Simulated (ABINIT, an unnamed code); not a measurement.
# Sr3AsN (Pm-3m): one start, several treatments of the self-energy

How much does the gap of Sr3AsN (Pm-3m) depend on the approximation to the self-energy?

Method: PBEsol and many-body steps on it, plane waves, in ABINIT 10.8.3.

Most raw output is cut from this account.

**1. Set-up**

It takes space group Pm-3m (No. 221, cubic). The conventional cell has a = 5.096 Å, b = 5.096 Å, c = 5.096 Å, α = 90.00°, β = 90.00°, γ = 90.00°. Nearest to Sr lie 2 N at 2.55 Å and 4 As at 3.60 Å and 8 Sr at 3.60 Å. Nearest to As lie 12 Sr at 3.60 Å. Nearest to N lie 6 Sr at 2.55 Å. Farther neighbours and most contacts between anions are not listed.

The cell and positions are those that the Materials Project relaxed with its own functionals (PBE, PBE+U or r2SCAN), kept fixed.

**2. Empty states on the mesh, 2×2×2 mesh, 267 bands**

This step: ABINIT 10.8.3; DFT, PBEsol, plane waves, norm-conserving pseudopotentials.

The sums over transitions need many empty states on a uniform mesh; this step solves for them.

File run.abi:

```
acell 3*1.0 Angstrom
rprim 
  5.095669390000 0.000000000000 0.000000000000
  0.000000000000 5.095669390000 0.000000000000
  0.000000000000 0.000000000000 5.095669390000
ntypat 3
znucl 38 33 7
natom 5
typat 1 1 1 2 3
xred 
  0.000000000000 0.500000000000 0.500000000000
  0.500000000000 0.000000000000 0.500000000000
  0.500000000000 0.500000000000 0.000000000000
  0.000000000000 0.000000000000 0.000000000000
  0.500000000000 0.500000000000 0.500000000000
pp_dirpath "pseudos"
pseudos "Sr.upf, As.upf, N.upf"
ecut 44
ngkpt 2 2 2
nshiftk 1
shiftk 0 0 0
kptopt 1
chksymbreak 0
iscf -2
irdden 1
istwfk *1
nband 267
nbdbuf 24
tolwfr 1e-09
nstep 60
prtvol 0
indata_prefix "in"
outdata_prefix "out"
tmpdata_prefix "tmp"
```

Launch:

```console
$ OMP_NUM_THREADS=1 mpirun -n 4 abinit run.abi > log
```

Wall time 3.5 min (4 MPI ranks of AMD EPYC 7R32 (Zen 2), shared host); peak memory 0.63 GiB.

Numbers from this step:

```
gap                                                           : 0.4030 eV
k of the valence top                                          : 0, 0, 0
k of the conduction bottom                                    : 0, 0, 0
least direct gap                                              : 0.4030 eV
k points computed                                             : 4
lowest point of the top converged band, above the valence top : 69.5428 eV
```

On this mesh the gap is 0.403 eV.

The density comes from a self-consistent run that is not shown.

**3. Screening, 2×2×2 mesh, 116 bands, screening to 114.3 eV**

The RPA dielectric matrix is built and inverted for each q.

This step: RPA screening on PBEsol, plane waves, norm-conserving pseudopotentials.

run.abi, as its differences from that of step 2:

```diff
@@ -23,10 +23,11 @@
 chksymbreak 0
-iscf -2
-irdden 1
 istwfk *1
-nband 267
-nbdbuf 24
-tolwfr 1e-09
-nstep 60
-prtvol 0
+occopt 1
+irdwfk 1
+optdriver 3
+nband 116
+ecuteps 4.2
+inclvkb 2
+awtr 1
+symchi 1
 indata_prefix "in"
```

Wall time 36 s (4 MPI ranks); peak memory 1.7 GiB; 2.4 min of CPU time.

Numbers from this step:

```
ε∞ with local fields, on this mesh, along the program's q direction : 173.4
the same without local fields                                       : 191.6
plasma frequency                                                    : 24.59 eV
plane waves in the screening matrix                                 : 365
```

Local fields lower ε∞ by 9 %. The value itself is an artefact of the mesh, where one narrow direct gap carries too much weight.

**4. G0W0, Godby-Needs plasmon pole**

The self-energy is evaluated for the states that the input lists, and the levels follow from it, in one-shot runs by the linearised quasiparticle equation.

This step: G0W0 on PBEsol, plane waves, norm-conserving pseudopotentials.

run.abi, as its differences from that of step 3:

```diff
@@ -26,8 +26,15 @@
 irdwfk 1
-optdriver 3
+optdriver 4
 nband 116
+gwcalctyp 0
+ecutsigx 44
+symsigma 1
+nkptgw 1
+kptgw 
+  0.0000000000 0.0000000000 0.0000000000
+bdgw 
+  27 32
 ecuteps 4.2
-inclvkb 2
-awtr 1
-symchi 1
+irdscr 1
+ppmodel 1
 indata_prefix "in"
```

Elapsed: 11 s, on 4 MPI ranks; peak memory 1.3 GiB; 44 s of CPU time.

Numbers from this step:

```
G0W0 gap on the points computed              : 0.5280 eV
starting gap on the mesh                     : 0.4030 eV
k of the valence top                         : 0, 0, 0
k of the conduction bottom                   : 0, 0, 0
Z at the valence top                         : 0.75
Z at the conduction bottom                   : 0.807
least direct G0W0 gap on the computed points : 0.5280 eV
```

The gap on the mesh goes from 0.40 eV to 0.53 eV, a correction of +0.12 eV.

**5. G0W0, Engel-Farid plasmon pole**

run.abi, as its differences from that of step 4:

```diff
@@ -38,3 +38,3 @@
 irdscr 1
-ppmodel 1
+ppmodel 4
 indata_prefix "in"
```

Run time: 9.2 s. Hardware: 4 MPI ranks; peak memory 1.4 GiB.

This step gave:

- G0W0 gap on the points computed: 0.5 eV
- starting gap on the mesh: 0.4030 eV
- k of the valence top: 0, 0, 0
- k of the conduction bottom: 0, 0, 0
- Z at the valence top: 0.761
- Z at the conduction bottom: 0.802
- least direct G0W0 gap on the computed points: 0.5 eV

Against G0W0 in ABINIT (2×2×2 mesh, 116 bands, screening to 114.3 eV, Godby-Needs plasmon pole), the gap moves by −0.028 eV.

**6. G0W0, Hybertsen-Louie plasmon pole**

run.abi, as its differences from that of step 5:

```diff
@@ -38,3 +38,3 @@
 irdscr 1
-ppmodel 4
+ppmodel 2
 indata_prefix "in"
```

Wall time 11 s (4 MPI ranks); peak memory 1.5 GiB; 45 s of CPU time.

This step gave:

* G0W0 gap on the points computed: 0.4860 eV
* starting gap on the mesh: 0.4030 eV
* k of the valence top: 0, 0, 0
* k of the conduction bottom: 0, 0, 0
* least direct G0W0 gap on the computed points: 0.4860 eV

Against G0W0 in ABINIT (2×2×2 mesh, 116 bands, screening to 114.3 eV, Godby-Needs plasmon pole), the gap moves by −0.042 eV.

**7. One-shot Hartree-Fock**

This step: one-shot Hartree-Fock on PBEsol, plane waves, norm-conserving pseudopotentials.

run.abi, as its differences from that of step 6:

```diff
@@ -27,4 +27,4 @@
 optdriver 4
-nband 116
-gwcalctyp 0
+nband 33
+gwcalctyp 5
 ecutsigx 44
@@ -36,5 +36,4 @@
   27 32
-ecuteps 4.2
-irdscr 1
-ppmodel 2
+ixc_sigma 40
+fftgw 31
 indata_prefix "in"
```

Elapsed: 6.1 s, on 4 MPI ranks; peak memory 0.47 GiB; 23 s of CPU time.

Numbers from this step:

```yaml
quasiparticle_gap_on_the_points_computed: 7.695 eV
starting_gap_on_the_mesh: 0.4030 eV
k_of_the_valence_top: 0, 0, 0
k_of_the_conduction_bottom: 0, 0, 0
least_direct_quasiparticle_gap_on_the_computed_points: 7.695 eV
```

Against G0W0 in ABINIT (2×2×2 mesh, 116 bands, screening to 114.3 eV, Godby-Needs plasmon pole), the gap moves by +7.167 eV.

**8. Side by side**

Times are wall times on 4 MPI ranks of AMD EPYC 7R32 (Zen 2), shared host, good to a factor of about two. A run's time includes the screening step that it read.

```csv
run,mesh,bands,screening cutoff (eV),DFT gap (eV),gap on the mesh (eV),direct (eV),ε∞ used,time
"G0W0, Godby-Needs plasmon pole",2×2×2,116,114.3,0.403,0.528,0.528,173.40,48 s
"G0W0, Engel-Farid plasmon pole",2×2×2,116,114.3,0.403,0.500,0.500,173.40,46 s
"G0W0, Hybertsen-Louie plasmon pole",2×2×2,116,114.3,0.403,0.486,0.486,173.40,48 s
one-shot Hartree-Fock,2×2×2,-,-,0.403,7.695,7.695,-,6.1 s
```

**9. Summary of results**

- G0W0, Godby-Needs plasmon pole: 0.528 eV
- G0W0, Engel-Farid plasmon pole: 0.500 eV
- G0W0, Hybertsen-Louie plasmon pole: 0.486 eV
- one-shot Hartree-Fock: 7.695 eV
- known limits: not at the basis limit; screening runs away on this mesh; no spin-orbit coupling; coarse k mesh

What this shows: G0W0, Engel-Farid plasmon pole: −0.028 eV against G0W0, Godby-Needs plasmon pole. G0W0, Hybertsen-Louie plasmon pole: −0.042 eV against G0W0, Godby-Needs plasmon pole. One-shot Hartree-Fock: +7.167 eV against G0W0, Godby-Needs plasmon pole. Bare exchange alone opens the gap to 7.70 eV; against G0W0, correlation takes back 7.17 eV. Bands and cutoff are finite, so the gap is not at the basis limit. The miss can reach some tenths of an eV and take either sign; the mesh is an error of its own. In the G0W0 runs levels were corrected at 1 k point alone, so a gap called «on the mesh» is the least over those, and an edge elsewhere would be missed. The 2×2×2 mesh is coarse for this cell, which bears on the long-range parts of exchange and screening. For the PBEsol start: On this mesh the RPA ε∞ passes 90, more than nearly any semiconductor shows; a coarse mesh does this where one point with a narrow direct gap carries much weight. The screening is then too strong, and the G0W0 gap should not be taken as the material's. The many-body steps are scalar-relativistic: spin-orbit coupling is not in them.

[Paths, hosts, dates, memory and timing lines, banners, echoed tables and standing remarks are left out of the program output.]

[Logs are printed without paths, hosts, clocks, repeated set-up lines and the standing remarks that a program may print on its own settings, such as how far it seeks lower states.]

[Runs of the session that timed out or met a known fault of the program may be left out.]

[Hosts, paths, dates, database ids (printed as entryN), source tags and the programs' standing remarks are cut or masked in the printed files.]

[G0W0 gaps are taken among the corrected bands and points alone; a level outside them can change the order at an edge.]

[Where the unnamed code stands beside ABINIT at settings called matched, ABINIT's density can come from a denser mesh and the files from another edition; pairs whose starting gaps differed by over 0.03 eV were left out, so agreement reads better than it is.]
